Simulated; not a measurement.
# Charge state 0 of Pt_Si in Si3N4 (P6_3/m), part 2 of 2

How does the lattice of Si3N4 (P6_3/m) respond to Pt_Si at charge 0, and which states lie at the filling edge? The model is a cell of 126 host atoms with 1 Si taken out and 1 Pt put in.

Plane-wave PAW DFT, PBEsol; relaxation and single points of a defect supercell.

So far: Set-up; Relaxation, PBEsol.

### 3. Levels and charges at this geometry

Level of this step: plane-wave PAW DFT, PBEsol; single point of a neutral defect supercell on the structure relaxed with PBEsol; PAW set soft_1.

Defect states can disperse in a cell of this size, so the energy is taken again at a 2×2×2 shifted mesh, on the relaxed structure. This run also reports how far each state near the gap is spread, and the spin density at the nuclei.

The sampling is now a 2×2×2 shifted mesh.

Contents of q0_M2.point/input.yaml:

```yaml
crystal:
  checkpoint: "../q0_M2.relax.run"
  host: checkpoint
basis:
  ecutwfc: 420
  xc_grid: 2
hamiltonian:
  xc: pbesol
  pseudopotentials: { kind: paw, paw: { folder: soft_1 }, xc_functional: pbe }
kpoints:
  mp_grid: { grid: [2, 2, 2], shift: [0.5, 0.5, 0.5] }
magnetization:
  spin_polarized: true
  initial_magnetization: 2
  spin_locking: { lock_magnetization: hard }
scf:
  occupations: { method: fermi_dirac, width: 0.01 }
  max_iter: 80
output:
  forces: true
  eigenvalues: true
  charged_corrections:
    epsilon: [4.29, 4.29, 4.37]
    static_epsilon: [8.29, 8.29, 8.25]
    defect_position: [0.352834, 0.473222, 0.583333]
  eigenstates: { localisation: true }
  populations: true
  efg: {}
  band_densities: [{ bands: [v1, v1] }, { bands: [c1, c1] }]
  write_density: true
  write_potential: true
  volumetric_format: npy
  elf: true
checkpoint:
  read: "../q0_M2.relax.run"
  write: "../q0_M2.point.run"
  compress: false
  write_wavefunctions: false
  write_every: 100000
```

Started as:

```bash
> dft run input.yaml --threads 4 --pin off --max-ram 15073MiB --backend cpu --events-out ev --progress --plain --runs-dir out
```

Numbers of over 12 decimals in the logs are rounded to 6 here.

The program printed:

```text
[...]
crystal.checkpoint: the structure is that of <dir>, a `relax` run, at its step 15: its result, under pbesol at a charge of 0 e; 126 atoms read, 0 with a starting moment; crystal.structure_sha256 for this input is
Pt: output.efg is read without spin–orbit coupling, which moves field gradients at and beside such atoms by some per cent and up to a factor of two; PAW files take it under magnetization.noncollinear and magnetization.spin_orbit
[...]
Crystal: 126 atoms, lattice volume = 1318.628 Å³
Basis set: ecut = 420 eV, 25805 PW (Γ), exchange–correlation on 180×180×120 points (8 copies of the dense FFT grid, shifted against one another)
Bands: 422, of which v1, the nominal top of the filled ones, is band 295 counted from 1 (294 counted from 0)
Symmetry: 1 space group operations
[...]
k-points: 4 of 8 (time reversal used)
[...]
Stability of the state it starts from, as read at its close in the collinear treatment: not read negative (Ritz values of 1 − χ₀K, real part plus size of imaginary part, from 1.0 to 1.2, by its mixing steps under no symmetry); [...]
Starting moments: Σ|m| = 2 μB on 126 of 126 sites; this step starts from the density that it was given
[...]
iter 1 solved again at ethr=1.41e-7 eV; its pass at ethr=3.10e-3 eV (dr2=8.30e-4 eV) is discarded
[...]
SCF iter   6: F=-72719.587763 eV  HF=-72719.587763 eV  |F-HF|=3.49e-10  |Δ(HF+E_count)|=   1.93e-8  Δρ=3.94e-7 (↑3.23e-7 ↓3.94e-7)  dr2=8.59e-9  dr2_m=1.64e-10  M=2.000 μB ∫|m|=2.043 μB  ethr=4.64e-12  ⟨swp⟩=8.2  Hψ=16967  notcnv=0
SCF 1 converged in 6 iterations: F = -72719.587763 eV  dr2 = 8.59e-9
[...]
SCF converged after 6 iterations
[...]
Magnetization: 2.0000 μB (296.0000 up, 294.0000 down)
Absolute magnetization: 2.0434 μB (∫|ρ↑−ρ↓|, with the PAW one-centre terms)
[...]
Per-site moments (μB) at R_I (Å): [(7.838816996651028e-5, 0.713253), (0.00324889, 0.701577), (0.00010365, 0.710561), [... 123 left out ...]
Free energy (F): -72719.587763 eV
[...]
Internal energy: -72719.587763 eV  (E = F + TS)
E sigma→0 (E₀):  -72719.587763 eV
Fermi energy:    9.179229 (↑ 9.482934, ↓ 8.805715) eV
[...]
--- Forces (eV/Å), atoms counted from 1 ---
  atom   1  Si     0.00073888    -0.00120676    -0.00012643
  atom   2  Si    -0.00122197    -0.00148299     0.00060754
  [... 41 atoms left out ...]
  atom  44  Pt    -0.00016507    -0.00335935    -0.00041594
  [... 4 atoms left out ...]
  atom  49  Si     0.00021251     0.00040638     0.00059173
  [... 12 atoms left out ...]
  atom  62  N      0.00253992     0.00265609    -0.00182391
  [... 4 atoms left out ...]
  atom  67  N      0.00241359    -0.00077056    -0.00004044
  [... 3 atoms left out ...]
  atom  71  N     -0.00115131    -0.00299374    -0.00341668
  [... 11 atoms left out ...]
  atom  83  N      0.00075787     0.00195910     0.00076355
  [... 2 atoms left out ...]
  atom  86  Si     0.00302269     0.00240525     0.00075044
  [... 4 atoms left out ...]
  atom  91  Si    -0.00058762     0.00142099    -0.00219399
  [... 21 atoms left out ...]
  atom 113  N     -0.00267109    -0.01977429     0.00294348
  [... 13 atoms left out ...]
  max |Σ_I F_I| component: 5.60e-5 eV/Å
--- PAW observables at the nuclei: V_zz in 10²¹ V/m², potentials from the cell's mean, atoms counted from 1 ---
  [... 2 lines on atoms farther from the defect left out ...]
  atom   2  Si V_zz =    -1.363963   η = 0.9052   by run symmetry: allowed
            electrostatic potential = -1360.220215 V   contact ρ = 12820.546176 e/Å³   contact ρ_s (e/Å³): all electrons +0.086009, valence +0.091028
  [... 82 lines on atoms farther from the defect left out ...]
  atom  44  Pt V_zz =   +40.108505   η = 0.2964   by run symmetry: allowed
[...]
atom  49  Si V_zz =    +1.088843   η = 0.5275   by run symmetry: allowed
[...]
atom  62  N  V_zz =    +3.550984   η = 0.7016   by run symmetry: allowed
[...]
atom  67  N  V_zz =    -6.447372   η = 0.9943   by run symmetry: allowed
[...]
atom  71  N  V_zz =    -3.997511   η = 0.7981   by run symmetry: allowed
[...]
atom  83  N  V_zz =    -2.431887   η = 0.2695   by run symmetry: allowed
[...]
atom  86  Si V_zz =    -1.791744   η = 0.3662   by run symmetry: allowed
[...]
atom  91  Si V_zz =    +1.061932   η = 0.5509   by run symmetry: allowed
[...]
atom 113  N  V_zz =    -4.798297   η = 0.6570   by run symmetry: allowed
[...]
--- Band table (eV; the first three rows and the last of 8) ---
[...]
[... further k-points left out ...]
--- Löwdin populations: 126 sites ---
  site symbol       q [e]    m [muB]
     0     Si      2.6447     0.0001
     1     Si      2.6973     0.0148
  [... 41 atoms left out ...]
    43     Pt     16.7711     0.7434
  [... 4 atoms left out ...]
    48     Si      2.6573     0.0037
  [... 12 atoms left out ...]
    61      N      5.8030     0.2980
  [... 4 atoms left out ...]
    66      N      5.8054     0.1354
  [... 3 atoms left out ...]
    70      N      5.8583     0.1679
  [... 11 atoms left out ...]
    82      N      5.8592     0.0166
  [... 2 atoms left out ...]
    85     Si      2.6704     0.0069
  [... 4 atoms left out ...]
    90     Si      2.6593    -0.0003
  [... 21 atoms left out ...]
   112      N      5.8898     0.3188
  [... 13 atoms left out ...]
  spilling = 0.013861 (of n_electrons = 590.000000)
--- Band densities, each state counted as filled ---
  window                                       electrons  max residual (eV)  cut levels
  bands: [v1, v1]                    1.000000 + 1.000000             1.5e-4           0
  bands: [c1, c1]                    1.000000 + 1.000000             1.3e-4           0
```

The job ended after 9.8 min (4 threads of Arm Neoverse V1, shared host; peak memory 10 GiB).

Under PBEsol at a 2×2×2 shifted mesh the largest force component on this structure is 0.02 eV/Å.

From eigenstates.tsv, first k-point; energies on the run's zero. The participation number counts the atoms that a state is spread over, of 126; bands count from 0.

```tsv
spin	band	energy (eV)	occupation	participation	largest share on	share
down	288	7.841	1.00	30.1	N24	0.08
down	289	7.896	1.00	38.8	Pt44	0.09
down	290	7.934	1.00	41.3	N21	0.05
down	291	7.998	1.00	32.0	N67	0.11
down	292	8.049	1.00	56.2	N64	0.04
down	293	8.307	1.00	9.2	Pt44	0.20
down	294	9.300	0.00	5.5	Pt44	0.36
down	295	9.669	0.00	4.9	Pt44	0.40
down	296	10.160	0.00	5.0	Pt44	0.40
down	297	12.799	0.00	88.7	Si59	0.03
down	298	12.903	0.00	97.3	Si101	0.03
up	290	7.915	1.00	35.3	N106	0.06
up	291	7.946	1.00	64.1	N105	0.03
up	292	8.024	1.00	52.0	N21	0.04
up	293	8.119	1.00	14.5	N113	0.15
up	294	8.785	1.00	6.4	Pt44	0.32
up	295	9.059	1.00	5.3	Pt44	0.36
up	296	9.909	0.00	5.1	Pt44	0.39
up	297	12.793	0.00	88.2	Si59	0.03
up	298	12.895	0.00	97.0	Si101	0.03
up	299	12.929	0.00	89.6	Si58	0.03
up	300	13.077	0.00	42.6	Si56	0.07
```

Under PBEsol at the first k-point of a 2×2×2 shifted mesh, the highest filled state is spin up, spread over 5 of 126 atoms, and the lowest empty one, 0.24 eV above it, is spin down, spread over 5 of 126 atoms.

Löwdin populations of the atoms near the centre, and their excess over far atoms of the same element, which can also hold differences between inequivalent host sites (the log counts sites from 0):

```tsv
atom	distance from the centre (Å)	electrons	excess
Pt44	0.30	16.771	-
N67	1.76	5.805	-0.099
N113	1.94	5.890	-0.015
N71	2.04	5.858	-0.046
N62	2.05	5.803	-0.102
N83	2.89	5.859	-0.045
Si86	2.91	2.670	0.027
Si2	2.95	2.697	0.054
```

The largest moments in the atoms' spheres: Pt44 0.54, N113 0.18, N62 0.18, N71 0.10, N67 0.09, N35 0.02 μB.

Isotropic hyperfine couplings from the contact spin densities (Fermi contact term with core polarisation, no dipolar part), the largest:

```tsv
atom	isotope	distance from the centre (Å)	contact spin density (e/Å³)	A (MHz)
Pt44	195Pt	0.30	-6.2	-448.1
N113	14N	1.94	0.714	17.1
Si47	29Si	3.19	0.0872	-5.7
Si2	29Si	2.95	0.0860	-5.7
Si89	29Si	3.13	0.0852	-5.6
N67	14N	1.76	0.210	5.0
Si56	29Si	3.11	-0.0640	4.2
N62	14N	2.05	0.175	4.2
N29	14N	4.46	0.129	3.1
Si91	29Si	3.03	-0.0374	2.5
```

Spin density in the ab plane at fractional z = 0.583, through the centre, with atoms of Si and Pt and N within 0.45 Å of it.

Values in e/Å³, 13 rows by 16 columns, each cell a mean:
```
0.00 0.00 0.00 0.00 0.00 0.00 0.00 0.00 0.00 0.00 0.00 0.00 0.00 0.00 0.00 0.00
0.00 0.00 0.00 0.00 0.00 0.00 0.00 0.00 0.00 0.00 0.00 0.00 0.00 0.00 0.00 0.00
0.00 0.00 0.00 0.00 0.00 0.00 0.00 0.00 0.00 0.00 0.00 0.00 0.00 0.00 0.00 0.00
0.00 0.00 0.00 0.00 0.00 0.00 0.00 0.00 0.00 0.00 0.00 0.00 0.00 0.00 0.00 0.00
0.00 0.00 0.00 0.00 0.00 0.00 0.00 0.00 0.00 0.00 0.00 0.00 0.00 0.00 0.00 0.00
0.00 0.00 0.00 0.00 0.00 0.02 0.06 0.01 0.00 0.00 0.00 0.00 0.00 0.00 0.00 0.00
0.00 0.00 0.00 0.07 0.03 0.18 0.21 0.02 0.01 0.01 0.00 0.00 0.00 0.00 0.00 0.00
0.00 0.00 0.04 0.05 0.01 0.10 0.13 0.01 0.01 0.01 0.00 0.00 0.00 0.00 0.00 0.00
0.00 0.00 0.01 0.00 0.02 0.12 0.01 0.00 0.00 0.00 0.00 0.00 0.00 0.00 0.00 0.00
0.00 0.00 0.00 0.00 0.03 0.03 0.00 0.00 0.00 0.00 0.00 0.00 0.00 0.00 0.00 0.00
0.00 0.00 0.00 0.00 0.00 0.00 0.00 0.00 0.00 0.00 0.00 0.00 0.00 0.00 0.00 0.00
0.00 0.00 0.00 0.01 0.00 0.00 0.00 0.00 0.00 0.00 0.00 0.00 0.00 0.00 0.00 0.00
0.00 0.00 0.01 0.00 0.00 0.00 0.00 0.00 0.00 0.00 0.00 0.00 0.00 0.00 0.00 0.00
```
Columns run along a (13.2 Å), rows up along b (13.2 Å). Atoms in or near the plane, at fractional coordinates: Si at (0.02, 0.81), Pt at (0.37, 0.47), Si at (0.69, 0.14), Si at (0.18, 0.20), Si at (0.53, 0.88), Si at (0.86, 0.55), Si at (0.12, 0.65), Si at (0.45, 0.31), Si at (0.79, 0.98), N at (0.00, 0.66), N at (0.33, 0.31), N at (0.67, 0.00), N at (0.21, 0.45), N at (0.55, 0.12) and more.

ELF in the ab plane at fractional z = 0.583, through the centre, with atoms of Si and Pt and N within 0.45 Å of it. It is the smooth field of the valence electrons, not physical close to the nuclei.

Values, 13 rows by 16 columns, each cell a mean:
```
0.03 0.08 0.15 0.08 0.05 0.06 0.03 0.09 0.17 0.71 0.63 0.59 0.25 0.18 0.06 0.06
0.19 0.22 0.09 0.21 0.41 0.27 0.07 0.22 0.28 0.44 0.21 0.13 0.15 0.17 0.54 0.60
0.29 0.20 0.27 0.64 0.62 0.38 0.07 0.35 0.70 0.72 0.42 0.03 0.16 0.61 0.55 0.67
0.75 0.48 0.55 0.77 0.58 0.10 0.09 0.63 0.65 0.50 0.10 0.05 0.23 0.69 0.52 0.54
0.63 0.46 0.24 0.20 0.04 0.01 0.04 0.18 0.22 0.07 0.07 0.05 0.05 0.12 0.39 0.65
0.26 0.21 0.15 0.16 0.27 0.14 0.23 0.25 0.10 0.19 0.19 0.06 0.15 0.23 0.40 0.43
0.06 0.07 0.33 0.63 0.61 0.45 0.55 0.26 0.58 0.62 0.50 0.07 0.20 0.48 0.73 0.51
0.04 0.13 0.65 0.58 0.40 0.48 0.37 0.38 0.75 0.63 0.20 0.04 0.41 0.70 0.55 0.36
0.06 0.08 0.33 0.22 0.42 0.55 0.65 0.31 0.43 0.16 0.01 0.04 0.33 0.51 0.28 0.07
0.06 0.06 0.17 0.35 0.78 0.60 0.39 0.22 0.13 0.14 0.13 0.09 0.10 0.05 0.04 0.08
0.20 0.15 0.24 0.43 0.37 0.10 0.11 0.13 0.47 0.75 0.50 0.20 0.20 0.18 0.56 0.62
0.10 0.20 0.68 0.60 0.68 0.09 0.05 0.45 0.56 0.70 0.45 0.49 0.18 0.63 0.53 0.67
0.02 0.38 0.74 0.57 0.20 0.06 0.06 0.35 0.48 0.35 0.60 0.71 0.40 0.60 0.55 0.19
```
Columns run along a (13.2 Å), rows up along b (13.2 Å). Atoms in or near the plane, at fractional coordinates: Si at (0.02, 0.81), Pt at (0.37, 0.47), Si at (0.69, 0.14), Si at (0.18, 0.20), Si at (0.53, 0.88), Si at (0.86, 0.55), Si at (0.12, 0.65), Si at (0.45, 0.31), Si at (0.79, 0.98), N at (0.00, 0.66), N at (0.33, 0.31), N at (0.67, 0.00), N at (0.21, 0.45), N at (0.55, 0.12) and more.

Valence density in the ab plane at fractional z = 0.583, through the centre, with atoms of Si and Pt and N within 0.45 Å of it. It is the smooth field of the valence electrons, not physical close to the nuclei.

Values in units of 1e0 e/Å³, 13 rows by 16 columns, each cell a mean:
```
0.0 0.1 0.1 0.1 0.1 0.1 0.1 0.1 0.2 0.8 1.8 0.8 0.2 0.2 0.1 0.0
0.2 0.2 0.1 0.1 0.4 0.2 0.1 0.2 0.2 0.4 0.2 0.1 0.2 0.2 0.5 0.3
0.2 0.2 0.2 1.9 2.3 0.3 0.1 0.3 1.6 1.9 0.2 0.1 0.2 1.4 2.8 0.8
1.6 0.5 0.5 1.4 0.5 0.0 0.0 0.4 1.9 0.9 0.1 0.1 0.2 0.8 0.7 0.7
2.1 0.4 0.2 0.2 0.0 0.0 0.0 0.1 0.2 0.1 0.1 0.1 0.1 0.1 0.4 2.1
0.2 0.2 0.2 0.1 0.1 0.1 0.5 0.3 0.1 0.2 0.2 0.1 0.2 0.2 0.4 0.5
0.1 0.1 0.4 1.7 1.0 4.1 6.3 0.7 0.9 2.0 0.5 0.1 0.2 0.5 1.2 0.3
0.1 0.1 1.1 2.1 1.0 4.4 2.2 0.4 1.8 1.3 0.1 0.0 0.2 2.0 2.4 0.3
0.1 0.1 0.2 0.2 0.7 2.3 0.9 0.3 0.4 0.1 0.0 0.0 0.2 0.5 0.3 0.1
0.1 0.1 0.2 0.3 1.4 1.4 0.4 0.2 0.1 0.1 0.1 0.1 0.1 0.1 0.1 0.1
0.2 0.2 0.2 0.4 0.3 0.1 0.1 0.1 0.6 1.1 0.4 0.2 0.2 0.1 0.8 0.9
0.1 0.1 0.9 2.6 0.7 0.1 0.1 0.5 2.6 1.7 0.4 0.4 0.2 0.8 2.9 1.0
0.0 0.1 1.1 1.4 0.2 0.1 0.1 0.2 0.4 0.3 2.0 1.9 0.4 0.6 0.5 0.1
```
Columns run along a (13.2 Å), rows up along b (13.2 Å). Atoms in or near the plane, at fractional coordinates: Si at (0.02, 0.81), Pt at (0.37, 0.47), Si at (0.69, 0.14), Si at (0.18, 0.20), Si at (0.53, 0.88), Si at (0.86, 0.55), Si at (0.12, 0.65), Si at (0.45, 0.31), Si at (0.79, 0.98), N at (0.00, 0.66), N at (0.33, 0.31), N at (0.67, 0.00), N at (0.21, 0.45), N at (0.55, 0.12) and more.

### 4. Results

| Item | Value |
| --- | --- |
| charge | 0 |
| total moment | 2.00 μB, locked in the input |
| energy over the lowest state of this charge, uncorrected | 0.27 eV |
| energy gained in the first finished relaxation of this state as set up | 7.76 eV, from the randomly displaced start |
| largest displacement from the ideal sites | 0.40 Å |
| neighbours of Pt44 | N 1.91, N 1.96, N 2.00, N 2.06, N 2.64, Si 2.83, Si 2.86 Å |
| move of Pt44 off its site | 0.30 Å |
| highest filled state at the first k-point | spin up, spread over 5 of 126 atoms |
| lowest empty state at the first k-point | 0.24 eV above it, spin down, spread over 5 of 126 atoms |
| largest moment in an atom's sphere | 0.54 μB on Pt44 |
| largest contact hyperfine coupling | -448 MHz (195Pt, Pt44) |

In words: At charge 0 the cell relaxes by 7.76 eV from its start (a figure that depends in part on that start) in its first finished relaxation; after the last one (PBEsol) atoms stand up to 0.40 Å from the ideal sites; at the first k-point the highest filled state is spread over 5 of 126 atoms and the lowest empty one lies 0.24 eV above it. place-levels (PBEsol) holds charge 0 at 0 μB (lowest) and 2 μB (0.27 eV over the lowest), and puts (+1/0) at 0.31 eV and (0/−1) at 1.51 eV above the valence top, with a gap of 4.19 eV. Another run of this charge, with another spin or start, lies 0.27 eV lower under PBEsol at a 2×2×2 shifted mesh, so this is not the ground state. The energy fell by 7.759 eV from the randomly displaced start; against the sites as typed, N71 ends farthest off, by 0.40 Å, once the mean shift is taken out. What this leaves open: the images are only 8.7 Å apart; PBEsol makes the gap too small and tends to spread out bound carriers; spin–orbit coupling, which can matter with heavy atoms, is left out.

[Logs are printed without paths, hosts, clocks, repeated set-up lines and the standing remarks that a program may print on its own settings, such as how far it seeks lower states.]

[Hosts, paths, dates, database ids (printed as entryN), source tags and the programs' standing remarks are cut or masked in the printed files.]

[A defect's name tells the site on which it was built; relaxed atoms can leave that site.]

[For some hosts the program warned that the k-mesh of the response run may be too coarse for force constants and the static dielectric constant; such warnings are not shown here.]
